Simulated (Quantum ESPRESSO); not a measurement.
# EuMoO3: parallel and opposed starts, part 3 of 3

Does EuMoO3 prefer parallel or opposed moments, or none?

Quantum ESPRESSO 7.5; PBE with U = 6 eV on Eu f and U = 2 eV on Mo d (atomic projectors); plane waves with SSSP 1.3 efficiency PBE potentials, no spin-orbit coupling.

So far, absolute magnetization (μB): step 2 (run 1 (ferro ++)) 8.94; step 3 (ferrimagnetic, Kohn–Sham states 36, start moments [7.0, -2.0 …) 8.91.

## (5) A faulty input

As a test, an input with a fault in it is run.

pw.in

```
&CONTROL
  calculation = 'scf'
  prefix = 'pwscf'
  outdir = './tmp'
  pseudo_dir = './pseudo'
  disk_io = 'nowf'
/
&SYSTEM
  ibrav = 0
  nat = 5
  ntyp = 3
  ecutwfc = 8
  ecutrho = 440
  nbnd = 38
  occupations = 'smearing'
  smearing = 'fd'
  degauss = 0.00734986
  nspin = 2
  starting_magnetization(1) = 0.4118
  starting_magnetization(2) = 0.1429
  starting_magnetization(3) = 0
/
&ELECTRONS
  conv_thr = 1d-08
  electron_maxstep = 50
  mixing_beta = 0.3
/
ATOMIC_SPECIES
Eu    151.9640 Eu.paw.z_17.atompaw.wentzcovitch.v1.2.upf
Mo     95.9500 Mo_ONCV_PBE-1.0.oncvpsp.upf
O      15.9990 O.pbe-n-kjpaw_psl.0.1.UPF
CELL_PARAMETERS angstrom
   4.1002210000    0.0000000000    0.0000000000
   0.0000000000    4.1002210000    0.0000000000
   0.0000000000    0.0000000000    4.1002210000
ATOMIC_POSITIONS crystal
Eu      0.0000000000    0.0000000000    0.0000000000
Mo      0.5000000000    0.5000000000    0.5000000000
O       0.5000000000    0.5000000000    0.0000000000
O       0.5000000000    0.0000000000    0.5000000000
O       0.0000000000    0.5000000000    0.5000000000
K_POINTS automatic
6 6 6 0 0 0
HUBBARD {atomic}
U Eu-4f 6.0000
U Mo-4d 2.0000
```

On the command line:

```bash
$ OMP_NUM_THREADS=1 mpirun -n 2 pw.x -nk 2 -in pw.in > pw.out
```

The log of the run:

```text
[banner, memory and clock lines left out]
Program PWSCF v.7.5 starts

     file Eu.paw.z_17.atompaw.wentzcovitch.v1.2.upf: wavefunction(s)  6S 0P 5D 0D 4F 0F renormalized
     file O.pbe-n-kjpaw_psl.0.1.UPF: wavefunction(s)  2P renormalized
     Message from routine setup:
     using ibrav=0 with symmetry is DISCOURAGED, use correct ibrav instead

     bravais-lattice index     =            0
     lattice parameter (alat)  =       7.7483  a.u.
     unit-cell volume          =     465.1772 (a.u.)^3
     number of atoms/cell      =            5
     number of atomic types    =            3
     number of electrons       =        49.00
     number of Kohn-Sham states=           38
     kinetic-energy cutoff     =       8.0000  Ry
     charge density cutoff     =     440.0000  Ry
     scf convergence threshold =      1.0E-08
     mixing beta               =       0.3000
     number of iterations used =            8  plain     mixing
     Exchange-correlation= SLA  PW   PBX  PBC
                           (   1   4   3   4   0   0   0)
     Hubbard projectors: atomic
     Hubbard parameters of DFT+U (Dudarev formulation) in eV:
     U(Eu-4f) =  6.0000
     U(Mo-4d) =  2.0000

     Internal variables: lda_plus_u =T, lda_plus_u_kind = 0

     Internal variables: orbital_resolved =F, hub_pot_fix =F, apply_U = F

     [... lines left out ...]
     PseudoPot. # 1 for Eu read from file:
     Eu.paw.z_17.atompaw.wentzcovitch.v1.2.upf
     Pseudo is Projector augmented-wave + core cor, Zval = 17.0

     PseudoPot. # 2 for Mo read from file:
     Mo_ONCV_PBE-1.0.oncvpsp.upf
     Pseudo is Norm-conserving, Zval = 14.0

     PseudoPot. # 3 for O  read from file:
     O.pbe-n-kjpaw_psl.0.1.UPF
     Pseudo is Projector augmented-wave + core cor, Zval =  6.0

     atomic species   valence    mass     pseudopotential
     Eu               17.00   151.96400     Eu( 1.00)
     Mo               14.00    95.95000     Mo( 1.00)
     O                 6.00    15.99900     O ( 1.00)

     Starting magnetic structure
     atomic species   magnetization
     Eu              0.412
     Mo              0.143
     O               0.000

     48 Sym. Ops., with inversion, found

   Cartesian axes

     site n.     atom                  positions (alat units)
         1        Eu     tau(   1) = (   0.0000000   0.0000000   0.0000000  )
         2        Mo     tau(   2) = (   0.5000000   0.5000000   0.5000000  )
         3        O      tau(   3) = (   0.5000000   0.5000000   0.0000000  )
         4        O      tau(   4) = (   0.5000000   0.0000000   0.5000000  )
         5        O      tau(   5) = (   0.0000000   0.5000000   0.5000000  )

     number of k points=    20  Fermi-Dirac smearing, width (Ry)=  0.0073

     Dense  grid:    72599 G-vectors     FFT dimensions: (  54,  54,  54)

     Smooth grid:     1365 G-vectors     FFT dimensions: (  15,  15,  15)

     Generating pointlists ...
     new r_m :   0.2917 (alat units)  2.2600 (a.u.) for type    1
     new r_m :   0.2063 (alat units)  1.5981 (a.u.) for type    2
     new r_m :   0.2063 (alat units)  1.5981 (a.u.) for type    3

     Initial potential from superposition of free atoms

     starting charge      48.9943, renormalised to      49.0000

     STARTING HUBBARD OCCUPATIONS:

     =================== HUBBARD OCCUPATIONS ===================
     ------------------------ ATOM    1 ------------------------
     Tr[ns(  1)] (up, down, total) =   6.00000  0.00000  6.00000
     Atomic magnetic moment for atom   1 =   6.00000
     [... lines left out ...]
     ------------------------ ATOM    2 ------------------------
     Tr[ns(  2)] (up, down, total) =   4.00000  0.00000  4.00000
     Atomic magnetic moment for atom   2 =   4.00000
     [... lines left out ...]
     Number of occupied Hubbard levels =   10.0000

     Atomic wfc used for Hubbard projectors are NOT orthogonalized

     Starting wfcs are   54 randomized atomic wfcs
     Checking if some PAW data can be deallocated...

     Self-consistent Calculation

     iteration #  1     ecut=     8.00 Ry     beta= 0.30
     Davidson diagonalization with overlap
     ethr =  1.00E-02,  avg # of iterations =  5.9

     =================== HUBBARD OCCUPATIONS ===================
     ------------------------ ATOM    1 ------------------------
     Tr[ns(  1)] (up, down, total) =   0.02138  0.01869  0.04007
     Atomic magnetic moment for atom   1 =   0.00269
     [... lines left out ...]
     ------------------------ ATOM    2 ------------------------
     Tr[ns(  2)] (up, down, total) =   2.95434  2.35376  5.30810
     Atomic magnetic moment for atom   2 =   0.60058
     [... lines left out ...]
     Number of occupied Hubbard levels =    5.3482

     total energy              =    -873.68826784 Ry
     estimated scf accuracy    <      19.82780106 Ry

     total magnetization       =     2.16 Bohr mag/cell
     absolute magnetization    =     2.36 Bohr mag/cell

     [... further iterations left out ...]

     iteration # 20     ecut=     8.00 Ry     beta= 0.30
     Davidson diagonalization with overlap
     ethr =  3.69E-11,  avg # of iterations =  2.5

     Magnetic moment per site  (integrated on atomic sphere of radius R)
     atom   1 (R=0.292)  charge= 13.6942  magn= -0.0004
     atom   2 (R=0.206)  charge=  7.8358  magn=  0.0000
     atom   3 (R=0.206)  charge=  4.8444  magn= -0.0000
     atom   4 (R=0.206)  charge=  4.8444  magn= -0.0000
     atom   5 (R=0.206)  charge=  4.8444  magn= -0.0000

     End of self-consistent calculation

     =================== HUBBARD OCCUPATIONS ===================
     ------------------------ ATOM    1 ------------------------
     Tr[ns(  1)] (up, down, total) =   0.01859  0.01859  0.03718
     Atomic magnetic moment for atom   1 =  -0.00000
     [... lines left out ...]
     ------------------------ ATOM    2 ------------------------
     Tr[ns(  2)] (up, down, total) =   2.80159  2.80155  5.60314
     Atomic magnetic moment for atom   2 =   0.00003
     [... lines left out ...]
     Number of occupied Hubbard levels =    5.6403

     [... lines left out ...]
     the Fermi energy is    16.7274 ev

!    total energy              =    -875.95211665 Ry
     estimated scf accuracy    <          2.0E-09 Ry
     smearing contrib. (-TS)   =      -0.01181786 Ry
     internal energy E=F+TS    =    -875.94029879 Ry

     The total energy is F=E-TS. E is the sum of the following terms:
     one-electron contribution =     -63.32864139 Ry
     hartree contribution      =      60.48286640 Ry
     xc contribution           =     -51.33746836 Ry
     ewald contribution        =    -334.90164272 Ry
     Hubbard energy            =       0.18596764 Ry
     one-center paw contrib.   =    -487.04138035 Ry

     total magnetization       =    -0.00 Bohr mag/cell
     absolute magnetization    =     0.00 Bohr mag/cell

     convergence has been achieved in  20 iterations
```

Run time: 52 s. Hardware: 2 MPI ranks of Arm Neoverse V2, shared host; peak memory 0.84 GiB.

The run converged, but its input is faulty, so its numbers are not to be trusted.

The fault in the input: a cutoff far too low.

The two runs compared:

| quantity | this run | same start on sound input | difference |
| --- | --- | --- | --- |
| largest moment (μB) | 3.876e-4 | 6.8708 | -6.87 |
| magnetization (μB) | 0 | 8.886 | -8.89 |
| absolute magnetization (μB) | 0 | 8.941 | -8.94 |

One result that differs is the largest moment, 3.9e-4 μB against 6.87 μB.

## (6) Ranking

An order is kept where moments of 0.15 μB or more survive with the typed signs; meshes match where a doubled cell samples the same k points as the first cell.

Ferrimagnetic means that a moment over 0.15 μB on a transition or rare-earth metal, induced ones included, opposes the net moment. Orders:

| start | final state | typed order kept | energy over the lowest (meV a seeded atom) | largest site moment (μB) | net moment (μB a cell of the first run) | mesh matched | CPU time (s) |
| --- | --- | --- | --- | --- | --- | --- | --- |
| ferro ++ | ferromagnetic | yes | 21.54 | 6.871 | 8.886 | yes | 191.7 |
| ferri +- | ferrimagnetic | yes | 0 | 6.848 | 5.089 | yes | 191.1 |
| no spin polarisation | non-magnetic | - | 4972 | 0 | 0 | yes | 175.4 |

## (7) Occupations of the corrected shells in the lowest state

Occupations of the Hubbard shells:

| block | type | shell | spin | electrons | occupation numbers |
| --- | --- | --- | --- | --- | --- |
| 1 | Eu | 4f | up | 6.948 | 0.978 0.994 0.994 0.994 0.996 0.996 0.996 |
| 1 | Eu | 4f | down | 0.0171 | 0.001 0.001 0.001 0.003 0.004 0.004 0.004 |
| 2 | Mo | 4d | up | 2.023 | 0.334 0.334 0.334 0.510 0.510 |
| 2 | Mo | 4d | down | 3.581 | 0.537 0.537 0.836 0.836 0.836 |

## (8) Results

```json
{
  "lowest state found": "ferrimagnetic (from ferri +-)",
  "largest site moment": "6.85 μB",
  "next state with moments": "ferromagnetic, 21.5 meV a seeded atom higher",
  "state without moments (under the same U)": "4972 meV a seeded atom higher"
}
```

What this shows: Under a U the spinless run pays the Hubbard penalty of a partly filled shell, so its energy overstates what forming the moments gains. This is the lowest of 3 collinear or spinless starts, no proof of the ground state. The 4f shell is half filled, so the spin-only picture is fair. Energies are free energies at an electronic temperature of 1160 K, which lowers moments and differences where the moments are itinerant. Degenerate orbitals of a corrected shell are partly filled. Whether a state of lower symmetry lies under this one was not tested; under a U it often does.

[Logs and program files are shortened in this print: banners, set-up blocks, solver, clock and traceback lines can be left out without a mark of their own.]

[Logs are printed without paths, hosts, clocks, repeated set-up lines and the standing remarks that a program may print on its own settings, such as how far it seeks lower states.]

[Hosts, paths, dates, database ids (printed as entryN), source tags and the programs' standing remarks are cut or masked in the printed files.]

[Where a cell is said to come from a database of computed structures, the database is the Materials Project.]
